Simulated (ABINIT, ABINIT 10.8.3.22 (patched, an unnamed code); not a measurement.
**Converging GW for CsH (Pm-3m) in ABINIT**

Aim: raise bands and screening cutoff together for CsH (Pm-3m) and follow gap and time.

Method: LDA and many-body steps on it, plane waves, in ABINIT 10.8.3.22 (patched build).

This is a report of a sequence of runs, with most program output left out.

## 1. The starting structure

Symmetry: Pm-3m, No. 221, cubic system. Conventional cell: a = 3.818 Å, b = 3.818 Å, c = 3.818 Å, α = 90.00°, β = 90.00°, γ = 90.00°. Cs has 8 H at 3.31 Å nearest. Nearest to H lie 8 Cs at 3.31 Å. Farther neighbours are not listed.

The cell and positions are those that the Materials Project relaxed with its own functionals (PBE, PBE+U or r2SCAN), kept fixed. Spin-orbit coupling is left out unless a step names it.

## 2. Empty states on the mesh, 4×4×4 mesh, 103 bands

This step: ABINIT 10.8.3.22 (patched build); DFT, LDA, plane waves, norm-conserving pseudopotentials.

The sums over transitions need many empty states on a uniform mesh; this step solves for them.

Input file run.abi:

```
acell 3*1.0 Angstrom
rprim 
  3.818408540000 0.000000000000 0.000000000000
  0.000000000000 3.818408540000 0.000000000000
  0.000000000000 0.000000000000 3.818408540000
ntypat 2
znucl 55 1
natom 2
typat 1 2
xred 
  0.000000000000 0.000000000000 0.000000000000
  0.500000000000 0.500000000000 0.500000000000
pp_dirpath "pseudos"
pseudos "Cs.upf, H.upf"
ecut 31
ngkpt 4 4 4
nshiftk 1
shiftk 0 0 0
kptopt 1
chksymbreak 0
iscf -2
irdden 1
istwfk *1
nband 103
nbdbuf 8
tolwfr 1e-09
nstep 60
prtvol 0
indata_prefix "in"
outdata_prefix "out"
tmpdata_prefix "tmp"
```

Run with:

```console
$ abinit run.abi > log
```

The job ended after 72 s (1 MPI rank of Arm Neoverse V1, shared host; peak memory 0.11 GiB).

This step gave:

```yaml
gap: 2.297 eV
k_of_the_valence_top: 0.5, 0.5, 0.5
k_of_the_conduction_bottom: 0.5, 0, 0
least_direct_gap: 2.488 eV
k_points_computed: 10
lowest_point_of_the_top_converged_band_above_the_valence_top: 66.6088 eV
```

On this mesh the gap is 2.297 eV.

The density comes from a self-consistent run that is not shown.

## 3. Screening, 4×4×4 mesh, 16 bands, screening to 62.6 eV

The RPA dielectric matrix is built and inverted for each q.

This step: RPA screening on LDA, plane waves, norm-conserving pseudopotentials.

run.abi, as its differences from that of step 2:

```diff
@@ -20,10 +20,11 @@
 chksymbreak 0
-iscf -2
-irdden 1
 istwfk *1
-nband 103
-nbdbuf 8
-tolwfr 1e-09
-nstep 60
-prtvol 0
+occopt 1
+irdwfk 1
+optdriver 3
+nband 16
+ecuteps 2.3
+inclvkb 2
+awtr 1
+symchi 1
 indata_prefix "in"
```

Run with:

```console
$ abinit run.abi > log
```

The job ended after 5 s (1 MPI rank; peak memory 0.13 GiB).

This step gave:

```
ε∞ with local fields, on this mesh, along the program's q direction : 3.812
the same without local fields                                       : 4.314
plasma frequency                                                    : 15.74 eV
plane waves in the screening matrix                                 : 81
```

Local fields lower ε∞ by 12 %. On a Γ-centred mesh this coarse the value itself is usually too large, while a short band sum pulls it down.

## 4. 16 bands, 62.6 eV

The self-energy is evaluated for the states that the input lists, and the levels follow from it, in one-shot runs by the linearised quasiparticle equation.

This step: G0W0 on LDA, plane waves, norm-conserving pseudopotentials.

run.abi, as its differences from that of step 3:

```diff
@@ -23,8 +23,19 @@
 irdwfk 1
-optdriver 3
+optdriver 4
 nband 16
+gwcalctyp 0
+ecutsigx 31
+symsigma 1
+nkptgw 3
+kptgw 
+  0.5000000000 0.5000000000 0.5000000000
+  0.5000000000 0.0000000000 0.0000000000
+  0.0000000000 0.0000000000 0.0000000000
+bdgw 
+  2 8
+  3 7
+  2 7
 ecuteps 2.3
-inclvkb 2
-awtr 1
-symchi 1
+irdscr 1
+ppmodel 1
 indata_prefix "in"
```

Run with:

```console
$ abinit run.abi > log
```

Wall time 4.4 s (1 MPI rank); peak memory 0.17 GiB.

This step gave:

- G0W0 gap on the points computed: 4.202 eV
- starting gap on the mesh: 2.297 eV
- k of the valence top: 0.5, 0.5, 0.5
- k of the conduction bottom: 0.5, 0, 0
- Z at the valence top: 0.778
- Z at the conduction bottom: 0.837
- least direct G0W0 gap on the computed points: 4.338 eV

The gap on the mesh goes from 2.30 eV to 4.20 eV, a correction of +1.90 eV.

## 5. Screening, 4×4×4 mesh, 41 bands, screening to 114.3 eV

This step: RPA screening on LDA, plane waves, norm-conserving pseudopotentials.

run.abi, as its differences from that of step 4:

```diff
@@ -23,19 +23,8 @@
 irdwfk 1
-optdriver 4
-nband 16
-gwcalctyp 0
-ecutsigx 31
-symsigma 1
-nkptgw 3
-kptgw 
-  0.5000000000 0.5000000000 0.5000000000
-  0.5000000000 0.0000000000 0.0000000000
-  0.0000000000 0.0000000000 0.0000000000
-bdgw 
-  2 8
-  3 7
-  2 7
-ecuteps 2.3
-irdscr 1
-ppmodel 1
+optdriver 3
+nband 41
+ecuteps 4.2
+inclvkb 2
+awtr 1
+symchi 1
 indata_prefix "in"
```

Run with:

```console
$ abinit run.abi > log
```

Wall time 15 s (1 MPI rank); peak memory 0.19 GiB.

This step gave:

| Quantity | Value |
| --- | --- |
| ε∞ with local fields, on this mesh, along the program's q direction | 3.833 |
| the same without local fields | 4.357 |
| plasma frequency | 15.74 eV |
| plane waves in the screening matrix | 171 |

## 6. 41 bands, 114.3 eV

This step: G0W0 on LDA, plane waves, norm-conserving pseudopotentials.

run.abi, as its differences from that of step 5:

```diff
@@ -23,8 +23,19 @@
 irdwfk 1
-optdriver 3
+optdriver 4
 nband 41
+gwcalctyp 0
+ecutsigx 31
+symsigma 1
+nkptgw 3
+kptgw 
+  0.5000000000 0.5000000000 0.5000000000
+  0.5000000000 0.0000000000 0.0000000000
+  0.0000000000 0.0000000000 0.0000000000
+bdgw 
+  2 8
+  3 7
+  2 7
 ecuteps 4.2
-inclvkb 2
-awtr 1
-symchi 1
+irdscr 1
+ppmodel 1
 indata_prefix "in"
```

Run with:

```console
$ abinit run.abi > log
```

Wall time 16 s (1 MPI rank); peak memory 0.21 GiB.

Numbers from this step:

| Property | Result |
| --- | --- |
| G0W0 gap on the points computed | 4.261 eV |
| starting gap on the mesh | 2.297 eV |
| k of the valence top | 0.5, 0.5, 0.5 |
| k of the conduction bottom | 0.5, 0, 0 |
| Z at the valence top | 0.772 |
| Z at the conduction bottom | 0.827 |
| least direct G0W0 gap on the computed points | 4.402 eV |

Against G0W0 in ABINIT (4×4×4 mesh, 16 bands, screening to 62.6 eV, Godby-Needs plasmon pole), the gap moves by +0.059 eV.

## 7. Screening, 4×4×4 mesh, 95 bands, screening to 176.9 eV

This step: RPA screening on LDA, plane waves, norm-conserving pseudopotentials.

run.abi, as its differences from that of step 6:

```diff
@@ -23,19 +23,8 @@
 irdwfk 1
-optdriver 4
-nband 41
-gwcalctyp 0
-ecutsigx 31
-symsigma 1
-nkptgw 3
-kptgw 
-  0.5000000000 0.5000000000 0.5000000000
-  0.5000000000 0.0000000000 0.0000000000
-  0.0000000000 0.0000000000 0.0000000000
-bdgw 
-  2 8
-  3 7
-  2 7
-ecuteps 4.2
-irdscr 1
-ppmodel 1
+optdriver 3
+nband 95
+ecuteps 6.5
+inclvkb 2
+awtr 1
+symchi 1
 indata_prefix "in"
```

Run with:

```console
$ abinit run.abi > log
```

Wall time 58 s (1 MPI rank); peak memory 0.41 GiB.

This step gave:

| Item | Value |
| --- | --- |
| ε∞ with local fields, on this mesh, along the program's q direction | 3.837 |
| the same without local fields | 4.360 |
| plasma frequency | 15.74 eV |
| plane waves in the screening matrix | 305 |

## 8. 95 bands, 176.9 eV

This step: G0W0 on LDA, plane waves, norm-conserving pseudopotentials.

run.abi, as its differences from that of step 7:

```diff
@@ -23,8 +23,19 @@
 irdwfk 1
-optdriver 3
+optdriver 4
 nband 95
+gwcalctyp 0
+ecutsigx 31
+symsigma 1
+nkptgw 3
+kptgw 
+  0.5000000000 0.5000000000 0.5000000000
+  0.5000000000 0.0000000000 0.0000000000
+  0.0000000000 0.0000000000 0.0000000000
+bdgw 
+  2 8
+  3 7
+  2 7
 ecuteps 6.5
-inclvkb 2
-awtr 1
-symchi 1
+irdscr 1
+ppmodel 1
 indata_prefix "in"
```

Run with:

```console
$ abinit run.abi > log
```

It took 93 s on 1 MPI rank; peak memory 0.46 GiB.

This step gave:

```
G0W0 gap on the points computed              : 4.324 eV
starting gap on the mesh                     : 2.297 eV
k of the valence top                         : 0.5, 0.5, 0.5
k of the conduction bottom                   : 0.5, 0, 0
least direct G0W0 gap on the computed points : 4.462 eV
```

Against G0W0 in ABINIT (4×4×4 mesh, 41 bands, screening to 114.3 eV, Godby-Needs plasmon pole), the gap moves by +0.063 eV.

## 9. The runs together

Times are wall times on 1 MPI rank of Arm Neoverse V1, shared host, good to a factor of about two. A run's time includes the screening step that it read.

```csv
run,mesh,bands,screening cutoff (eV),DFT gap (eV),gap on the mesh (eV),direct (eV),ε∞ used,time
"16 bands, 62.6 eV",4×4×4,16,62.6,2.297,4.202,4.338,3.81,9.5 s
"41 bands, 114.3 eV",4×4×4,41,114.3,2.297,4.261,4.402,3.83,32 s
"95 bands, 176.9 eV",4×4×4,95,176.9,2.297,4.324,4.462,3.84,2.5 min
```

## 10. Results

```yaml
16_bands_62p6_ev: 4.202 eV
41_bands_114p3_ev: 4.261 eV
95_bands_176p9_ev: 4.324 eV
known_limits: not at the basis limit; no spin-orbit coupling; coarse k mesh
```

What this shows: From the first rung to the last the gap moves by +0.12 eV for 16 times the time. The steps are not yet shrinking, so no limit is drawn. In the G0W0 runs levels were corrected at 3 k points alone, so a gap called «on the mesh» is the least over those, and an edge elsewhere would be missed. The 4×4×4 mesh is coarse for this cell, which bears on the long-range parts of exchange and screening. The many-body steps are scalar-relativistic: spin-orbit coupling is not in them.

[Paths, hosts, dates, memory and timing lines, banners, echoed tables and standing remarks are left out of the program output.]

[Logs are printed without paths, hosts, clocks, repeated set-up lines and the standing remarks that a program may print on its own settings, such as how far it seeks lower states.]

[Runs of the session that timed out or met a known fault of the program may be left out.]

[Hosts, paths, dates, database ids (printed as entryN), source tags and the programs' standing remarks are cut or masked in the printed files.]

[G0W0 gaps are taken among the corrected bands and points alone; a level outside them can change the order at an edge.]

[Where the unnamed code stands beside ABINIT at settings called matched, ABINIT's density can come from a denser mesh and the files from another edition; pairs whose starting gaps differed by over 0.03 eV were left out, so agreement reads better than it is.]
